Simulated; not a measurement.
**Ru_C in C (Fd-3m), charge 0**

Aim: the structure, spin and electronic states of Ru_C in C (Fd-3m) with charge 0. The model is a cell of 128 host atoms with 1 C taken out and 1 Ru put in.

Main program and level: unnamed code; plane-wave PAW DFT, PBEsol; relaxation and single points of a defect supercell.

## Step 1: The structure

The cell holds 128 atoms: 127 C and 1 Ru. Its edges and angles: a = 10.052 Å, b = 10.052 Å, c = 10.052 Å, α = 60.0°, β = 60.0°, γ = 60.0°. It derives from C (space group Fd-3m). Nearest the centre at fractional (0.500, 0.500, 0.500): Ru85 at 0.00 Å, C86 at 1.54 Å, C54 at 1.54 Å, C78 at 1.54 Å, C84 at 1.54 Å, C53 at 2.51 Å, C55 at 2.51 Å, C83 at 2.51 Å.

Known beforehand: the electronic dielectric constant, 5.87, and the static one, 5.87, from a response run on this crystal (DFPT, PBEsol) at that run's own cell.

The cell's shortest repeat is 10.1 Å.

## Step 2: Geometry, PBEsol

Each atom starts 0.05 Å or so off its site in a random direction: a symmetric start keeps its symmetry, and would miss off-centre moves and Jahn–Teller distortions. Forces are taken at one point at (¼, ¼, ¼).

q0.relax/input.yaml reads:

```yaml
crystal:
  lattice:
    - [0.0, 1.77688093, 1.77688093]
    - [1.77688093, 0.0, 1.77688093]
    - [1.77688093, 1.77688093, 0.0]
  atoms:
    - { symbol: C, position: [0.0, 0.0, 0.0] }
    - { symbol: C, position: [0.25, 0.25, 0.25] }
  supercell: [4, 4, 4]
  defects: [{ substitution: { at: 84, symbol: Ru } }]
basis:
  ecutwfc: 420
  xc_grid: 2
hamiltonian:
  xc: pbesol
  pseudopotentials: { kind: paw, paw: { folder: soft_1 }, xc_functional: pbe }
kpoints:
  mp_grid: { grid: [1, 1, 1], shift: [0.25, 0.25, 0.25] }
scf:
  occupations: { method: fixed }
  max_iter: 100
output:
  forces: true
  charged_corrections: { epsilon: 5.87, static_epsilon: 5.87 }
relax:
  f_tol: 0.02
  max_steps: 80
  random_displacement: { amplitude: 0.05, seed: 6574 }
checkpoint:
  write: "../q0.relax.run"
  compress: false
  write_wavefunctions: true
  write_every: 100000
```

Command:

```console
dft run input.yaml --threads 4 --pin off --max-ram 7536MiB --backend cpu --events-out ev --progress --plain --runs-dir out
```

Numbers of over 12 decimals in the logs are rounded to 6 here.

What it wrote:

```text
[... repeated set-up lines and file paths are left out, and long positions are rounded to six places ...]
Engine: dft, aarch64-unknown-linux-gnu
Pseudopotentials: kind: paw
Pseudopotential: C, paw, valence charge 4, recommended cutoff 420 eV (normal), soft_1/C.paw
Pseudopotential: Ru, paw, valence charge 16, recommended cutoff 420 eV (normal), soft_1/Ru.paw
Functional definition: PBEsol
  exchange = pbesol_x
  correlation = pbesol_c
Crystal: 128 atoms, lattice volume = 718.100 Å³
Basis set: ecut = 420 eV, 14163 PW (Γ), exchange–correlation on 144×144×144 points (8 copies of the dense FFT grid, shifted against one another)
Bands: 390, of which v1, the nominal top of the filled ones, is band 262 counted from 1 (261 counted from 0)
Symmetry: 1 space group operations
k-points: 1
Non-local potential: C, projectors of the file, l = 0: 2, l = 1: 2, l = 2: 1
Non-local potential: Ru, projectors of the file, l = 0: 3, l = 1: 2, l = 2: 2, l = 3: 1
PAW form: soft (Blöchl's): semilocal exchange-correlation on the pseudo side does not see the compensation charge
PAW frozen core: C, regenerated for the run's functional, and the local potential with it (the file was generated under x = pbe(κ = 0.804, μ = 0.219515), c = pbe(β = 0.066725))
PAW frozen core: Ru, regenerated for the run's functional, and the local potential with it (the file was generated under x = pbe(κ = 0.804, μ = 0.219515), c = pbe(β = 0.066725))
PAW one-centre angular grid: C, 110 points (default); XC on 64 Gauss nodes
PAW one-centre angular grid: Ru, 590 points (default); XC on 64 Gauss nodes
Initial density: superposition of atomic densities (chi_scale 0.1, normalization cell, long waves kept (reshape's long-wave potential 0.17 eV rms))
Initial wavefunctions: pseudopotential atomic-orbital guess
Functional: x = pbesol(κ = 0.804, μ = 0.123457), c = pbesol(β = 0.046)
SCF iter   1: F=—  HF=-37155.495485 eV  |F-HF|=—  |Δ(HF+E_count)|=         —  Δρ=1.43e-1  dr2=1.09e2  ethr=3.10e-3  ⟨swp⟩=5.0  Hψ=1314  notcnv=0  defer=126
preconditioner: auto → Resta (q_TF=auto, 2.589 Å⁻¹)  ε∞=4.4  [insulator: Δε(μ)=3.729 eV  Ē_g=17.146 eV  n_scr=180 (ndim 8)  ℏωp=31.5 eV  f_vac=0.000  ε∞_Penn≈4.4]
SCF iter   2: F=—  HF=-37126.180329 eV  |F-HF|=—  |Δ(HF+E_count)|=    2.93e1  Δρ=7.69e-2  dr2=3.11e1  ethr=3.10e-3  ⟨swp⟩=3.0  Hψ=666  notcnv=0  defer=122
SCF iter   3: F=—  HF=-37114.285501 eV  |F-HF|=—  |Δ(HF+E_count)|=    1.19e1  Δρ=8.15e-3  dr2=3.80e-1  ethr=3.10e-3  ⟨swp⟩=3.0  Hψ=538  notcnv=0  defer=124
SCF iter   4: F=—  HF=-37114.324121 eV  |F-HF|=—  |Δ(HF+E_count)|=   3.86e-2  Δρ=3.09e-3  dr2=4.01e-2  ethr=7.26e-5  ⟨swp⟩=3.0  Hψ=665  notcnv=0  defer=126
SCF iter   5: F=—  HF=-37114.344327 eV  |F-HF|=—  |Δ(HF+E_count)|=   2.02e-2  Δρ=1.08e-3  dr2=8.24e-3  ethr=7.65e-6  ⟨swp⟩=4.0  Hψ=539  notcnv=0  defer=126
SCF iter   6: F=—  HF=-37114.342876 eV  |F-HF|=—  |Δ(HF+E_count)|=   1.45e-3  Δρ=1.84e-4  dr2=1.25e-4  ethr=1.57e-6  ⟨swp⟩=3.0  Hψ=655  notcnv=0  defer=126
SCF iter   7: F=—  HF=-37114.342985 eV  |F-HF|=—  |Δ(HF+E_count)|=   1.09e-4  Δρ=4.55e-5  dr2=6.66e-6  ethr=2.38e-8  ⟨swp⟩=2.0  Hψ=529  notcnv=0  defer=126
SCF iter   8: F=-37114.342991 eV  HF=-37114.342992 eV  |F-HF|=8.35e-8  |Δ(HF+E_count)|=   6.21e-6  Δρ=8.98e-6  dr2=4.13e-7  ethr=1.27e-9  ⟨swp⟩=4.0  Hψ=963  notcnv=0
SCF 1 converged in 8 iterations: F = -37114.342991 eV  dr2 = 4.13e-7
  greatest PAW one-centre occupation: 1.000 electrons in one spin orbital (limit 2), on the Ru atom at site 84 (counted from 0), in its partial waves of l = 0
relax step   1: F+E_penalty+E_count = -37114.34299145 eV  Δ(F+E_penalty+E_count) = +0.000e0 eV  max|allowed force component| = 1.546e1 eV/Å  Δτ_max = 0.0000 Å  (8 SCF iters, dr2 threshold 1.00e-5 eV, accepted)
[... the SCF cycles and remarks between the steps are left out from here to the last step ...]
relax step   2: F+E_penalty+E_count = -37127.97856242 eV  Δ(F+E_penalty+E_count) = -1.364e1 eV  max|allowed force component| = 5.436e0 eV/Å  Δτ_max = 0.1716 Å  (6 SCF iters, dr2 threshold 1.00e-4 eV, accepted)
relax step   3: F+E_penalty+E_count = -37130.63581040 eV  Δ(F+E_penalty+E_count) = -2.657e0 eV  max|allowed force component| = 3.251e-1 eV/Å  Δτ_max = 0.1204 Å  (6 SCF iters, dr2 threshold 1.00e-4 eV, accepted)
relax step   4: F+E_penalty+E_count = -37130.65057844 eV  Δ(F+E_penalty+E_count) = -1.477e-2 eV  max|allowed force component| = 6.821e-2 eV/Å  Δτ_max = 0.0117 Å  (5 SCF iters, dr2 threshold 6.61e-6 eV, accepted)
relax step   5: F+E_penalty+E_count = -37130.65055248 eV  Δ(F+E_penalty+E_count) = +2.596e-5 eV  max|allowed force component| = 6.785e-2 eV/Å  Δτ_max = 0.0049 Å  (5 SCF iters, rejected (line search))
relax step   6: F+E_penalty+E_count = -37130.65057856 eV  Δ(F+E_penalty+E_count) = -1.222e-7 eV  max|allowed force component| = 6.825e-2 eV/Å  Δτ_max = 0.0000 Å  (5 SCF iters, accepted)
relax step   7: F+E_penalty+E_count = -37130.65055326 eV  Δ(F+E_penalty+E_count) = +2.531e-5 eV  max|allowed force component| = 6.778e-2 eV/Å  Δτ_max = 0.0049 Å  (5 SCF iters, rejected (line search))
SCF iter   1: F=—  HF=-37130.652473 eV  |F-HF|=—  |Δ(HF+E_count)|=         —  Δρ=2.65e-4  dr2=2.45e-4  ethr=4.60e-7  ⟨swp⟩=5.0  Hψ=790  notcnv=0  defer=126
SCF iter   2: F=—  HF=-37130.652403 eV  |F-HF|=—  |Δ(HF+E_count)|=   6.93e-5  Δρ=1.37e-4  dr2=5.69e-5  ethr=4.67e-8  ⟨swp⟩=2.0  Hψ=400  notcnv=0  defer=123
SCF iter   3: F=—  HF=-37130.651682 eV  |F-HF|=—  |Δ(HF+E_count)|=   7.21e-4  Δρ=1.85e-5  dr2=1.87e-6  ethr=1.09e-8  ⟨swp⟩=2.0  Hψ=533  notcnv=0  defer=119
SCF iter   4: F=—  HF=-37130.651682 eV  |F-HF|=—  |Δ(HF+E_count)|=   3.65e-7  Δρ=6.08e-6  dr2=2.87e-7  ethr=3.56e-10  ⟨swp⟩=3.0  Hψ=535  notcnv=0  defer=119
SCF iter   5: F=-37130.651682 eV  HF=-37130.651682 eV  |F-HF|=1.78e-8  |Δ(HF+E_count)|=   3.75e-8  Δρ=2.40e-6  dr2=3.46e-8  ethr=1.91e-11  ⟨swp⟩=5.0  Hψ=974  notcnv=0
SCF 8 converged in 5 iterations: F = -37130.651682 eV  dr2 = 3.46e-8
relax step   8: F+E_penalty+E_count = -37130.65168154 eV  Δ(F+E_penalty+E_count) = -1.103e-3 eV  max|allowed force component| = 6.667e-3 eV/Å  Δτ_max = 0.0024 Å  (5 SCF iters, accepted)
NSCF: frozen V_eff on 1 k-points
the band table was solved once a step of the walk had ended and its energy, with any forces and stress, was formed, with the checks that follow a solve (1821 applications of the Hamiltonian). They found nothing against the state; [...]
SCF converged after 5 iterations
Free energy (F): -37130.651682 eV
Harris-Foulkes:  -37130.651682 eV  (|F-HF|=1.78e-8)
Internal energy: -37130.651682 eV  (E = F + TS)
E sigma→0 (E₀):  -37130.651682 eV
Fermi energy:    14.224766 eV
--- Per-component energies (eV) ---
  E_band       = 2244.806550
  E_kinetic    = 11958.152100
  E_local      = -9026.790397  (includes V_loc(G=0)·N_el)
  E_nonlocal   = 3350.336509
  E_hartree    = 2478.127790
  E_xc         = -6210.982636
  E_vxc        = -7700.898512  (∫ρ·V_xc dr)
  E_paw        = -15652.217711  (= ΣΔE_a)
  E_vpaw       = -1292.258996  (= ΣTr[D̂ρ^β])
  E_aug_tail   = 0.003282  (compensation charges beyond the density's cutoff)
  E_ewald      = -24030.213679
  E_core_change = 2.933058  (= ΣΔE_core)
  E_smearing   = -0.000000  (= −TS)
  E_closure    = -0.000000  (closes the sum)
  Σ components = -37130.651682   (vs F -37130.651682, Δ=0.00e0)
--- Forces (eV/Å), atoms counted from 1 ---
  atom   1  C      0.00011159     0.00062532     0.00044089
  atom   2  C     -0.00069034    -0.00150942    -0.00071948
  [... 50 atoms left out ...]
  atom  53  C     -0.00077977     0.00245590     0.00047811
  atom  54  C     -0.00362617    -0.00191846     0.00148300
  atom  55  C     -0.00128450     0.00075542     0.00142828
  [... 5 atoms left out ...]
  atom  61  C     -0.00016411     0.00123846    -0.00032540
  [... 16 atoms left out ...]
  atom  78  C     -0.00089953    -0.00234555     0.00083975
  atom  79  C      0.00060245    -0.00098874     0.00082322
  [... 4 atoms left out ...]
  atom  84  C     -0.00185584    -0.00145343    -0.00326199
  atom  85  Ru     0.00392562     0.00666729     0.00282318
  atom  86  C      0.00144617     0.00134423     0.00076851
  atom  87  C      0.00245914     0.00146928    -0.00145410
  [... 41 atoms left out ...]
  max |Σ_I F_I| component: 2.81e-5 eV/Å
--- Band table (eV) ---
  k-point 0: bands = ["-56.9034", "-27.3173", "-27.3169", "-27.3023", [... 382 left out ...] "24.7000", "24.7345", "24.8147", "24.8147"]
--- Relaxed structure (8 steps of the walk, 6 accepted, 0 SCFs on fresh bases) ---
  F+E_penalty+E_count = -37130.65168154 eV   max|allowed force component| = 6.667e-3 eV/Å
  atoms:
    - { symbol: C, position: [-0.000164, 0.000290, -0.000391] }
    - { symbol: C, position: [0.062374, 0.062826, 0.062147] }
    [... 50 atoms left out ...]
    - { symbol: C, position: [0.243451, 0.501263, 0.500570] }
    - { symbol: C, position: [0.279282, 0.573887, 0.573217] }
    - { symbol: C, position: [0.244049, 0.501085, 0.753856] }
    [... 5 atoms left out ...]
    - { symbol: C, position: [0.244050, 0.754533, 0.500407] }
    [... 16 atoms left out ...]
    - { symbol: C, position: [0.573426, 0.279752, 0.573202] }
    - { symbol: C, position: [0.500635, 0.244504, 0.753848] }
    [... 4 atoms left out ...]
    - { symbol: C, position: [0.573431, 0.573892, 0.279056] }
    - { symbol: Ru, position: [0.499500, 0.499977, 0.499269] }
    - { symbol: C, position: [0.573104, 0.573554, 0.572866] }
    - { symbol: C, position: [0.500979, 0.501425, 0.753700] }
    [... 41 atoms left out ...]
```

Elapsed: 1.8 min, on 4 threads of Arm Neoverse V1, shared host; peak memory 1.9 GiB; 6.9 min of CPU time.

Step by step:

```csv
step,energy less that of the first step (eV),largest force component (eV/Å)
1,0.0000,15.4562
2,-13.6356,5.4355
3,-16.2928,0.3251
4,-16.3076,0.0682
5,-16.3076,0.0679
6,-16.3076,0.0683
7,-16.3076,0.0678
8,-16.3087,0.0067
```

Relaxation steps 5, 7 were tried and not accepted.

The atoms that moved most (Å, from the sites as typed, ahead of the random displacement, the mean shift of all atoms taken out):

```csv
atom,dx,dy,dz,length
C54,0.157,-0.156,-0.156,0.272
C84,-0.156,-0.156,0.157,0.271
C78,-0.156,0.157,-0.156,0.271
C86,0.153,0.153,0.153,0.264
C83,-0.039,-0.039,0.013,0.057
C53,0.013,-0.039,-0.039,0.057
C77,-0.039,0.013,-0.039,0.057
C93,0.037,0.016,0.037,0.054
```

The largest force component ends at 0.0067 eV/Å, within the tolerance of 0.02 eV/Å. The energy fell by 16.31 eV, counted from the randomly displaced start.

Neighbours of Ru85 at the end:

```csv
atom,distance (Å)
C84,1.807
C54,1.807
C78,1.807
C86,1.812
C53,2.561
C83,2.561
C77,2.561
C61,2.563
C91,2.563
C115,2.563
C55,2.563
C109,2.563
C79,2.563
C93,2.572
C87,2.572
C117,2.572
```

[end of part 1 of 2]

[Logs are printed without paths, hosts, clocks, repeated set-up lines and the standing remarks that a program may print on its own settings, such as how far it seeks lower states.]

[Hosts, paths, dates, database ids (printed as entryN), source tags and the programs' standing remarks are cut or masked in the printed files.]

[A defect's name tells the site on which it was built; relaxed atoms can leave that site.]

[For some hosts the program warned that the k-mesh of the response run may be too coarse for force constants and the static dielectric constant; such warnings are not shown here.]
